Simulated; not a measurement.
**H_i (bond centre, by N) (0) in a 54-atom cell of GaN (F-43m)**

One charge state (0) of a hydrogen interstitial in GaN (F-43m), run in a cell of 54 host atoms with 1 H put in.

Calculated with an electronic-structure code; plane-wave PAW DFT, r2SCAN; relaxation and single points of a defect supercell.

### Step 1. Starting point

The cell holds 55 atoms: 27 Ga, 27 N and 1 H. Cell: a = 9.542 Å, b = 9.542 Å, c = 9.542 Å, α = 60.0°, β = 60.0°, γ = 60.0°. It derives from GaN (space group F-43m). Nearest the centre at fractional (0.375, 0.542, 0.375): H55 at 0.00 Å, Ga33 at 0.97 Å, N28 at 0.97 Å, N34 at 2.45 Å, N16 at 2.45 Å, N32 at 2.45 Å, Ga45 at 2.45 Å, Ga29 at 2.45 Å.

Coordinates:

```xyz
55
Lattice="0.0000 6.7472 6.7472 6.7472 0.0000 6.7472 6.7472 6.7472 0.0000" Properties=species:S:1:pos:R:3 pbc="T T T"
Ga    0.0000    0.0000    0.0000
N     1.1245    1.1245    1.1245
Ga    2.2491    2.2491    0.0000
N     3.3736    3.3736    1.1245
Ga    4.4981    4.4981    0.0000
N     5.6227    5.6227    1.1245
Ga    2.2491    0.0000    2.2491
N     3.3736    1.1245    3.3736
Ga    4.4981    2.2491    2.2491
N     5.6227    3.3736    3.3736
Ga    6.7472    4.4981    2.2491
N     7.8717    5.6227    3.3736
Ga    4.4981    0.0000    4.4981
N     5.6227    1.1245    5.6227
Ga    6.7472    2.2491    4.4981
N     7.8717    3.3736    5.6227
Ga    8.9962    4.4981    4.4981
N    10.1208    5.6227    5.6227
Ga    0.0000    2.2491    2.2491
N     1.1245    3.3736    3.3736
Ga    2.2491    4.4981    2.2491
N     3.3736    5.6227    3.3736
Ga    4.4981    6.7472    2.2491
N     5.6227    7.8717    3.3736
Ga    2.2491    2.2491    4.4981
N     3.3736    3.3736    5.6227
Ga    4.4981    4.4981    4.4981
N     5.6227    5.6227    5.6227
Ga    6.7472    6.7472    4.4981
N     7.8717    7.8717    5.6227
Ga    4.4981    2.2491    6.7472
N     5.6227    3.3736    7.8717
Ga    6.7472    4.4981    6.7472
N     7.8717    5.6227    7.8717
Ga    8.9962    6.7472    6.7472
N    10.1208    7.8717    7.8717
Ga    0.0000    4.4981    4.4981
N     1.1245    5.6227    5.6227
Ga    2.2491    6.7472    4.4981
N     3.3736    7.8717    5.6227
Ga    4.4981    8.9962    4.4981
N     5.6227   10.1208    5.6227
Ga    2.2491    4.4981    6.7472
N     3.3736    5.6227    7.8717
Ga    4.4981    6.7472    6.7472
N     5.6227    7.8717    7.8717
Ga    6.7472    8.9962    6.7472
N     7.8717   10.1208    7.8717
Ga    4.4981    4.4981    8.9962
N     5.6227    5.6227   10.1208
Ga    6.7472    6.7472    8.9962
N     7.8717    7.8717   10.1208
Ga    8.9962    8.9962    8.9962
N    10.1208   10.1208   10.1208
H     6.1849    5.0604    6.1849
```

Screening for the image-charge correction: ε∞ = 6.01, ε0 = 10.56, computed on the host (DFPT, PBEsol, on the r2SCAN cell), and a cell off the functional's own equilibrium shifts the ionic part.

The cell's shortest repeat is 9.5 Å.

Spin is on, and the cell's moment is fixed at 1 μB.

### Step 2. Geometry, r2SCAN

Each atom starts 0.05 Å or so off its site in a random direction: a symmetric start keeps its symmetry, and would miss off-centre moves and Jahn–Teller distortions. Forces are taken on a 2×2×2 shifted mesh. The electron count is odd, so at least one spin is unpaired; this run locks the moment at 1 μB.

Contents of q0_M1.relax/input.yaml:

```yaml
crystal:
  lattice:
    - [0.0, 2.2490604, 2.2490604]
    - [2.2490604, 0.0, 2.2490604]
    - [2.2490604, 2.2490604, 0.0]
  atoms:
    - { symbol: Ga, position: [0.0, 0.0, 0.0] }
    - { symbol: "N", position: [0.25, 0.25, 0.25] }
  supercell: [3, 3, 3]
  defects: [{ interstitial: { symbol: H, position: [0.375, 0.541667, 0.375] } }]
basis:
  ecutwfc: 500
  xc_grid: 2
hamiltonian:
  xc: r2scan
kpoints:
  mp_grid: { grid: [2, 2, 2], shift: [0.5, 0.5, 0.5] }
magnetization:
  spin_polarized: true
  initial_magnetization: 1
  spin_locking: { lock_magnetization: hard }
scf:
  occupations: { method: fixed }
  max_iter: 80
output:
  forces: true
  charged_corrections: { epsilon: 6.01, static_epsilon: 10.56 }
relax:
  f_tol: 0.02
  max_steps: 80
  random_displacement: { amplitude: 0.05, seed: 4796 }
checkpoint:
  write: "../q0_M1.relax.run"
  compress: false
  write_wavefunctions: true
  write_every: 100000
```

On the command line:

```console
dft run input.yaml --threads 4 --pin off --max-ram 7536MiB --backend cpu --events-out ev --progress --plain --runs-dir out
```

Numbers of over 12 decimals in the logs are rounded to 6 here.

What it wrote:

```text
[... repeated set-up lines and file paths are left out, and long positions are rounded to six places ...]
Warning: This run holds its total moment fixed (magnetization.spin_locking.lock_magnetization: hard) and mixes its density by anderson or broyden (scf.mixing.algorithm, typed or taken by auto). [...]
Engine: dft, aarch64-unknown-linux-gnu
Pseudopotentials: kind: paw
Pseudopotential: Ga, paw, valence charge 13, recommended cutoff 500 eV (meta_gga), Ga.paw
Pseudopotential: N, paw, valence charge 5, recommended cutoff 500 eV (meta_gga), N.paw
Pseudopotential: H, paw, valence charge 1, recommended cutoff 500 eV (meta_gga), H.paw
Functional definition: r2SCAN
  parameter k0 = 0.174
  parameter k1 = 0.065
  parameter a1 = 4.9479
  exchange = r2scan_x(k0 = k0, k1 = k1, a1 = a1)
  correlation = r2scan_c
Crystal: 55 atoms, lattice volume = 614.323 Å³
Basis set: ecut = 500 eV, 15593 PW (Γ), exchange–correlation on 144×144×144 points (8 copies of the dense FFT grid, shifted against one another)
Bands: 299, of which v1, the nominal top of the filled ones, is band 244 counted from 1 (243 counted from 0)
Symmetry: 1 space group operations
k-points: 4 of 8 (time reversal used)
Non-local potential: Ga, projectors of the file, l = 0: 2, l = 1: 2, l = 2: 3, l = 3: 1
Non-local potential: N, projectors of the file, l = 0: 2, l = 1: 2, l = 2: 1
Non-local potential: H, projectors of the file, l = 0: 2, l = 1: 1
PAW form: soft (Blöchl's): semilocal exchange-correlation on the pseudo side does not see the compensation charge
PAW frozen core: Ga, regenerated for the run's functional (the file was generated under x = pbe(κ = 0.804, μ = 0.219515), c = pbe(β = 0.066725))
PAW frozen core: N, regenerated for the run's functional (the file was generated under x = pbe(κ = 0.804, μ = 0.219515), c = pbe(β = 0.066725))
PAW one-centre angular grid: Ga, 590 points (default); XC on 160 Gauss nodes
PAW one-centre angular grid: N, 302 points (default); XC on 160 Gauss nodes
PAW one-centre angular grid: H, 302 points (default); XC on 160 Gauss nodes
Initial density: superposition of atomic densities (chi_scale 0.1, normalization cell, long waves kept (reshape's long-wave potential 0.02 eV rms))
Starting moments: Σ|m| = 1 μB on 55 of 55 sites
Initial wavefunctions: pseudopotential atomic-orbital guess
Functional: x = r2scan, c = r2scan; τ floored in thin density (d = 2e-4 eV/Å³)
SCF iter   1: F=—  HF=-112779.182937 eV  |F-HF|=—  |Δ(HF+E_count)|=         —  Δρ=5.51e-2 (↑5.32e-2 ↓5.51e-2)  dr2=6.54e1  dr2_τ=2.12e0  dr2_m=2.64e-2  M=1.000 μB ∫|m|=1.030 μB  β_m=1.20  ethr=3.10e-3  ⟨swp⟩=5.0  Hψ=8242  notcnv=0  defer=412
preconditioner: auto → Resta (q_TF=auto, 2.625 Å⁻¹)  ε∞=4.4  [insulator: Δε(μ)=0.565 eV  Ē_g=17.994 eV  n_scr=168 (ndim 8)  ℏωp=33.1 eV  f_vac=0.000  ε∞_Penn≈4.4]
spin=Collinear: Resta preconditioning applied to the charge; magnetization (m = ρ↑ − ρ↓) channel mixes plain (no charge-response kernel on spin).
SCF iter   2: F=—  HF=-112768.266623 eV  |F-HF|=—  |Δ(HF+E_count)|=    1.09e1  Δρ=3.35e-2 (↑3.35e-2 ↓3.30e-2)  dr2=2.25e1  dr2_τ=1.15e-1  dr2_m=1.15e-3  M=1.000 μB ∫|m|=1.072 μB  β_m=1.20  ethr=3.10e-3  ⟨swp⟩=2.0  Hψ=4528  notcnv=0  defer=415  κ⁻¹=1.0e0(r=1)
SCF iter   3: F=—  HF=-112766.237925 eV  |F-HF|=—  |Δ(HF+E_count)|=    2.03e0  Δρ=1.56e-2 (↑1.53e-2 ↓1.56e-2)  dr2=3.45e0  dr2_τ=2.36e-2  dr2_m=1.06e-3  M=1.000 μB ∫|m|=1.092 μB  β_m=1.20  ethr=3.10e-3  ⟨swp⟩=2.0  Hψ=3944  notcnv=0  defer=418  κ⁻¹=7.9e-2(r=2)
SCF iter   4: F=—  HF=-112766.298780 eV  |F-HF|=—  |Δ(HF+E_count)|=   6.09e-2  Δρ=9.27e-3 (↑9.27e-3 ↓9.13e-3)  dr2=1.14e0  dr2_τ=1.24e-2  dr2_m=2.10e-4  M=1.000 μB ∫|m|=1.085 μB  β_m=1.20  ethr=7.09e-4  ⟨swp⟩=2.0  Hψ=2629  notcnv=0  defer=425  κ⁻¹=8.4e-3(r=3)
SCF iter   5: F=—  HF=-112766.323630 eV  |F-HF|=—  |Δ(HF+E_count)|=   2.48e-2  Δρ=2.19e-3 (↑2.19e-3 ↓1.84e-3)  dr2=4.96e-2  dr2_τ=4.70e-4  dr2_m=5.06e-4  M=1.000 μB ∫|m|=1.076 μB  β_m=1.20  ethr=2.34e-4  ⟨swp⟩=2.0  Hψ=3951  notcnv=0  defer=427  κ⁻¹=2.0e-4(r=4)
SCF iter   6: F=—  HF=-112766.337298 eV  |F-HF|=—  |Δ(HF+E_count)|=   1.37e-2  Δρ=1.49e-3 (↑1.26e-3 ↓1.49e-3)  dr2=2.12e-2  dr2_τ=1.75e-4  dr2_m=1.74e-4  M=1.000 μB ∫|m|=1.085 μB  β_m=1.20  ethr=1.02e-5  ⟨swp⟩=2.4  Hψ=3953  notcnv=0  defer=428  κ⁻¹=2.0e-4(r=5)
SCF iter   7: F=—  HF=-112766.347445 eV  |F-HF|=—  |Δ(HF+E_count)|=   1.01e-2  Δρ=5.20e-4 (↑5.20e-4 ↓5.02e-4)  dr2=3.68e-3  dr2_τ=2.19e-5  dr2_m=3.23e-5  M=1.000 μB ∫|m|=1.088 μB  β_m=1.20  ethr=4.36e-6  ⟨swp⟩=2.2  Hψ=3952  notcnv=0  defer=428  κ⁻¹=2.5e-5(r=6)
SCF iter   8: F=—  HF=-112766.347993 eV  |F-HF|=—  |Δ(HF+E_count)|=   5.49e-4  Δρ=1.82e-4 (↑1.61e-4 ↓1.82e-4)  dr2=3.73e-4  dr2_τ=8.48e-6  dr2_m=1.16e-5  M=1.000 μB ∫|m|=1.083 μB  β_m=1.20  ethr=7.56e-7  ⟨swp⟩=2.0  Hψ=4356  notcnv=0  defer=428  κ⁻¹=1.2e-5(r=7)
SCF iter   9: F=—  HF=-112766.348140 eV  |F-HF|=—  |Δ(HF+E_count)|=   1.47e-4  Δρ=8.16e-5 (↑7.70e-5 ↓8.16e-5)  dr2=6.55e-5  dr2_τ=1.12e-6  dr2_m=1.08e-6  M=1.000 μB ∫|m|=1.083 μB  β_m=1.20  ethr=7.67e-8  ⟨swp⟩=2.0  Hψ=3842  notcnv=0  defer=428  κ⁻¹=1.4e-6(r=8)
SCF iter  10: F=—  HF=-112766.348228 eV  |F-HF|=—  |Δ(HF+E_count)|=   8.82e-5  Δρ=4.49e-5 (↑4.49e-5 ↓4.18e-5)  dr2=1.84e-5  dr2_τ=3.09e-7  dr2_m=1.06e-7  M=1.000 μB ∫|m|=1.084 μB  β_m=1.20  ethr=1.34e-8  ⟨swp⟩=2.0  Hψ=3932  notcnv=0  defer=428  κ⁻¹=6.0e-7(r=8)
SCF iter  11: F=—  HF=-112766.348269 eV  |F-HF|=—  |Δ(HF+E_count)|=   4.09e-5  Δρ=1.76e-5 (↑1.64e-5 ↓1.76e-5)  dr2=2.93e-6  dr2_τ=4.34e-8  dr2_m=8.45e-8  M=1.000 μB ∫|m|=1.083 μB  β_m=1.20  ethr=2.05e-9  ⟨swp⟩=4.0  Hψ=7948  notcnv=0  κ⁻¹=8.0e-7(r=8)
SCF iter  12: F=-112766.348273 eV  HF=-112766.348272 eV  |F-HF|=2.12e-7  |Δ(HF+E_count)|=   3.02e-6  Δρ=9.69e-6 (↑9.69e-6 ↓9.35e-6)  dr2=1.24e-6  dr2_τ=7.42e-9  dr2_m=3.59e-9  M=1.000 μB ∫|m|=1.083 μB  ethr=6.01e-10  ⟨swp⟩=3.9  Hψ=6145  notcnv=0
SCF 1 converged in 12 iterations: F = -112766.348273 eV  dr2 = 1.24e-6
  greatest PAW one-centre occupation: 0.995 electrons in one spin orbital (limit 2), on the Ga atom at site 32 (counted from 0), in its partial waves of l = 2
relax step   1: F+E_penalty+E_count = -112766.34827263 eV  Δ(F+E_penalty+E_count) = +0.000e0 eV  max|allowed force component| = 1.898e1 eV/Å  Δτ_max = 0.0000 Å  (12 SCF iters, dr2 threshold 1.00e-5 eV, accepted)
[... the SCF cycles and remarks between the steps are left out from here to the last step ...]
relax step   2: F+E_penalty+E_count = -112771.52023973 eV  Δ(F+E_penalty+E_count) = -5.172e0 eV  max|allowed force component| = 8.394e0 eV/Å  Δτ_max = 0.1183 Å  (9 SCF iters, dr2 threshold 1.00e-4 eV, accepted)
[...]
relax step   6: F+E_penalty+E_count = -112774.82557510 eV  Δ(F+E_penalty+E_count) = -9.420e-3 eV  max|allowed force component| = 5.829e-2 eV/Å  Δτ_max = 0.0448 Å  (7 SCF iters, dr2 threshold 8.14e-6 eV, accepted)
SCF iter   1: F=—  HF=-112774.825378 eV  |F-HF|=—  |Δ(HF+E_count)|=         —  Δρ=3.53e-4 (↑2.84e-4 ↓3.53e-4)  dr2=1.05e-3  dr2_τ=6.48e-4  dr2_m=6.23e-5  M=1.000 μB ∫|m|=1.105 μB  β_m=1.20  ethr=2.38e-6  ⟨swp⟩=5.0  Hψ=5496  notcnv=0  defer=428
SCF iter   2: F=—  HF=-112774.826770 eV  |F-HF|=—  |Δ(HF+E_count)|=   1.39e-3  Δρ=2.19e-4 (↑2.19e-4 ↓2.12e-4)  dr2=3.84e-4  dr2_τ=3.08e-6  dr2_m=1.63e-6  M=1.000 μB ∫|m|=1.105 μB  β_m=1.20  ethr=2.16e-7  ⟨swp⟩=2.6  Hψ=4714  notcnv=0  defer=428  κ⁻¹=1.0e0(r=1)
SCF iter   3: F=—  HF=-112774.826767 eV  |F-HF|=—  |Δ(HF+E_count)|=   3.63e-6  Δρ=1.37e-4 (↑1.32e-4 ↓1.37e-4)  dr2=1.45e-4  dr2_τ=1.14e-6  dr2_m=3.16e-7  M=1.000 μB ∫|m|=1.105 μB  β_m=1.20  ethr=7.89e-8  ⟨swp⟩=2.0  Hψ=3151  notcnv=0  defer=405  κ⁻¹=6.1e-2(r=2)
SCF iter   4: F=—  HF=-112774.826776 eV  |F-HF|=—  |Δ(HF+E_count)|=   9.47e-6  Δρ=3.39e-5 (↑3.39e-5 ↓3.15e-5)  dr2=1.44e-5  dr2_τ=1.22e-7  dr2_m=2.13e-7  M=1.000 μB ∫|m|=1.106 μB  β_m=1.20  ethr=2.97e-8  ⟨swp⟩=2.0  Hψ=3929  notcnv=0  defer=406  κ⁻¹=5.8e-3(r=3)
SCF iter   5: F=—  HF=-112774.826613 eV  |F-HF|=—  |Δ(HF+E_count)|=   1.63e-4  Δρ=1.47e-5 (↑1.47e-5 ↓1.47e-5)  dr2=4.06e-6  dr2_τ=3.00e-8  dr2_m=6.85e-8  M=1.000 μB ∫|m|=1.105 μB  β_m=1.20  ethr=2.96e-9  ⟨swp⟩=2.0  Hψ=3933  notcnv=0  defer=405  κ⁻¹=2.9e-3(r=4)
SCF iter   6: F=—  HF=-112774.826615 eV  |F-HF|=—  |Δ(HF+E_count)|=   1.86e-6  Δρ=8.90e-6 (↑8.63e-6 ↓8.90e-6)  dr2=1.63e-6  dr2_τ=6.70e-9  dr2_m=5.36e-9  M=1.000 μB ∫|m|=1.105 μB  β_m=1.20  ethr=8.34e-10  ⟨swp⟩=2.5  Hψ=3919  notcnv=0  defer=405  κ⁻¹=2.6e-4(r=5)
SCF iter   7: F=—  HF=-112774.826615 eV  |F-HF|=—  |Δ(HF+E_count)|=   2.56e-7  Δρ=3.83e-6 (↑3.83e-6 ↓3.61e-6)  dr2=2.62e-7  dr2_τ=2.09e-9  dr2_m=5.46e-9  M=1.000 μB ∫|m|=1.105 μB  β_m=1.20  ethr=3.36e-10  ⟨swp⟩=2.0  Hψ=3935  notcnv=0  defer=405  κ⁻¹=9.9e-5(r=6)
SCF iter   8: F=—  HF=-112774.826615 eV  |F-HF|=—  |Δ(HF+E_count)|=   4.16e-9  Δρ=1.27e-6 (↑1.27e-6 ↓1.25e-6)  dr2=2.88e-8  dr2_τ=2.50e-10  dr2_m=6.07e-10  M=1.000 μB ∫|m|=1.105 μB  β_m=1.20  ethr=2.05e-11  ⟨swp⟩=4.0  Hψ=6766  notcnv=0  κ⁻¹=2.1e-5(r=7)
SCF iter   9: F=-112774.826615 eV  HF=-112774.826615 eV  |F-HF|=1.90e-8  |Δ(HF+E_count)|=   3.75e-8  Δρ=8.25e-7 (↑8.25e-7 ↓8.11e-7)  dr2=1.06e-8  dr2_τ=7.83e-11  dr2_m=6.93e-11  M=1.000 μB ∫|m|=1.105 μB  ethr=5.92e-12  ⟨swp⟩=3.6  Hψ=6323  notcnv=0
SCF 7 converged in 9 iterations: F = -112774.826615 eV  dr2 = 1.06e-8
relax step   7: F+E_penalty+E_count = -112774.82661523 eV  Δ(F+E_penalty+E_count) = -1.040e-3 eV  max|allowed force component| = 1.226e-2 eV/Å  Δτ_max = 0.0114 Å  (9 SCF iters, accepted)
NSCF: frozen V_eff on 4 k-points
the band table was solved once a step of the walk had ended and its energy, with any forces and stress, was formed, with the checks that follow a solve (9447 applications of the Hamiltonian). They found nothing against the state; [...]
iter 1 solved again at ethr=2.18e-12 eV; its pass at ethr=3.10e-3 eV (dr2=1.06e-8 eV) is discarded
SCF iter   1: F=—  HF=-112774.826615 eV  |F-HF|=—  |Δ(HF+E_count)|=         —  Δρ=8.25e-7 (↑8.25e-7 ↓8.10e-7)  dr2=1.06e-8  dr2_τ=7.82e-11  dr2_m=6.90e-11  M=1.000 μB ∫|m|=1.105 μB  β_m=1.20  ethr=2.18e-12  ⟨swp⟩=2.5  Hψ=8266  notcnv=0
SCF iter   2: F=-112774.826615 eV  HF=-112774.826615 eV  |F-HF|=1.02e-8  |Δ(HF+E_count)|=   1.07e-8  Δρ=6.45e-7 (↑6.45e-7 ↓6.29e-7)  dr2=6.74e-9  dr2_τ=4.07e-11  dr2_m=3.45e-12  M=1.000 μB ∫|m|=1.105 μB  ethr=2.18e-12  ⟨swp⟩=3.0  Hψ=4498  notcnv=0
SCF 8 converged in 2 iterations: F = -112774.826615 eV  dr2 = 6.74e-9
NSCF: frozen V_eff on 4 k-points
the band table was solved once a step of the walk had ended and its energy, with any forces and stress, was formed, with the checks that follow a solve (7201 applications of the Hamiltonian). They found nothing against the state; [...]
SCF converged after 2 iterations
Stability not checked: this state was not tested for a lower state beside it, because the mixer in use, unlike msr1, does not test its closes by its own steps (another_mixer; see scf.mixing.algorithm and scf.lower_state_search)
Magnetization: 1.0000 μB (244.0000 up, 243.0000 down)
Absolute magnetization: 1.1004 μB (∫|ρ↑−ρ↓|, with the PAW one-centre terms)
Spin contamination: 0.0038 ħ² per cell (⟨S²⟩ above its minimum at these occupations)
Per-site moments (μB) at R_I (Å): [(0.00022791, 0.802998), (0.00254872, 0.802405), (0.00314998, 0.784178), [... 52 left out ...]
Free energy (F): -112774.826615 eV
Harris-Foulkes:  -112774.826615 eV  (|F-HF|=1.02e-8)
Internal energy: -112774.826615 eV  (E = F + TS)
E sigma→0 (E₀):  -112774.826615 eV
Fermi energy:    12.376588 (↑ 12.491389, ↓ 9.394787) eV
--- Per-component energies (eV) ---
  E_band       = -395.772298
  E_kinetic    = 6699.932864
  E_local      = -52735.180893  (includes V_loc(G=0)·N_el)
  E_nonlocal   = 12863.100491
  E_hartree    = 24331.417215
  E_xc         = -3302.580026
  E_vxc        = -3899.583724  (∫ρ·V_xc dr)
  E_paw        = -57700.770129  (= ΣΔE_a)
  E_vpaw       = -12200.295816  (= ΣTr[D̂ρ^β])
  E_aug_tail   = -0.001078  (compensation charges beyond the density's cutoff)
  E_vtau       = 213.421371  (kinetic-family band-sum trace: ∫τ·v_τ [+ j·A + Jᵃ·Aᵃ] dr)
  E_ewald      = -42912.313930
  E_core_change = -18.431130  (= ΣΔE_core)
  E_smearing   = -0.000000  (= −TS)
  E_closure    = 0.000000  (closes the sum)
  Σ components = -112774.826615   (vs F -112774.826615, Δ=0.00e0)
--- Forces (eV/Å), atoms counted from 1 ---
  atom   1  Ga    -0.00068757    -0.00124342    -0.00076294
  atom   2  N     -0.00129923     0.00300402    -0.00126745
  [... 13 atoms left out ...]
  atom  16  N      0.00006001    -0.00235766     0.00647782
  [... 10 atoms left out ...]
  atom  27  Ga    -0.00509146    -0.00652451    -0.00247335
  atom  28  N      0.00352864     0.01232845    -0.00213428
  atom  29  Ga     0.00653546     0.00364727    -0.00587554
  [... 2 atoms left out ...]
  atom  32  N      0.00782342    -0.00256862     0.00065489
  atom  33  Ga    -0.00020112    -0.00718528     0.00173749
  atom  34  N      0.00127501    -0.00445430     0.00174133
  [... 10 atoms left out ...]
  atom  45  Ga    -0.00640734     0.00218503     0.00744936
  [... 5 atoms left out ...]
  atom  51  Ga    -0.00139145     0.00151408     0.00119378
  [... 3 atoms left out ...]
  atom  55  H      0.00433495    -0.00381148     0.00592876
  max |Σ_I F_I| component: 3.82e-3 eV/Å
--- Band table (eV; the first three rows and the last of 8) ---
  k-point 0 ↑: bands = ["-7.6466", "-7.1516", "-6.7716", "-6.6201", [... 291 left out ...] "19.1007", "19.8434", "19.9041", "19.9643"]
  k-point 1 ↑: bands = ["-7.6171", "-7.0321", "-6.8821", "-6.7488", [... 291 left out ...] "19.1601", "19.2779", "19.5666", "19.6231"]
  [... further k-points left out ...]
--- Relaxed structure (7 steps of the walk, 7 accepted, 0 SCFs on fresh bases) ---
  F+E_penalty+E_count = -112774.82661523 eV   max|allowed force component| = 1.226e-2 eV/Å
  atoms:
    - { symbol: Ga, position: [-0.000362, 0.003470, -0.000240] }
    - { symbol: N, position: [0.081901, 0.089340, 0.082013] }
    [... 13 atoms left out ...]
    - { symbol: N, position: [0.074793, 0.761451, 0.416257] }
    [... 10 atoms left out ...]
    - { symbol: Ga, position: [0.332841, 0.324927, 0.332986] }
    - { symbol: N, position: [0.437180, 0.356445, 0.437241] }
    - { symbol: Ga, position: [0.332987, 0.324936, 0.677606] }
    [... 2 atoms left out ...]
    - { symbol: N, position: [0.416129, 0.761406, 0.074965] }
    - { symbol: Ga, position: [0.319223, 0.711333, 0.319404] }
    - { symbol: N, position: [0.416199, 0.761738, 0.416330] }
    [... 10 atoms left out ...]
    - { symbol: Ga, position: [0.677510, 0.324947, 0.333098] }
    [... 5 atoms left out ...]
    - { symbol: Ga, position: [0.665452, 0.669757, 0.332577] }
    [... 3 atoms left out ...]
    - { symbol: H, position: [0.392691, 0.490360, 0.392926] }
```

Elapsed: 17 min, on 4 threads of Arm Neoverse V1, shared host; peak memory 6.1 GiB.

Step by step:

```tsv
step	energy less that of the first step (eV)	largest force component (eV/Å)
1	0.0000	18.9775
2	-5.1720	8.3943
3	-7.8195	2.6603
4	-8.4310	0.6380
5	-8.4679	0.3609
6	-8.4773	0.0583
7	-8.4783	0.0123
```

The atoms that moved most (Å, from the sites as typed, ahead of the random displacement, the mean shift of all atoms taken out):

```tsv
atom	dx	dy	dz	length
N28	-0.277	0.273	-0.277	0.477
H55	-0.235	0.236	-0.236	0.408
Ga33	0.198	-0.193	0.197	0.340
Ga27	-0.069	-0.010	-0.069	0.098
Ga45	-0.068	0.067	0.008	0.096
Ga29	0.007	0.067	-0.068	0.096
N34	0.067	-0.010	0.067	0.096
N16	0.065	-0.065	0.011	0.092
```

The largest force component ends at 0.0123 eV/Å, within the tolerance of 0.02 eV/Å. The energy fell by 8.48 eV, counted from the randomly displaced start.

Neighbours of H55 at the end:

```tsv
atom	distance (Å)
N28	1.043
Ga33	1.722
Ga29	2.293
Ga45	2.294
Ga27	2.297
N16	2.828
N32	2.828
N34	2.831
```

(Continued in part 2 of 2.)

[Logs are printed without paths, hosts, clocks, repeated set-up lines and the standing remarks that a program may print on its own settings, such as how far it seeks lower states.]

[Hosts, paths, dates, database ids (printed as entryN), source tags and the programs' standing remarks are cut or masked in the printed files.]

[A defect's name tells the site on which it was built; relaxed atoms can leave that site.]

[For some hosts the program warned that the k-mesh of the response run may be too coarse for force constants and the static dielectric constant; such warnings are not shown here.]
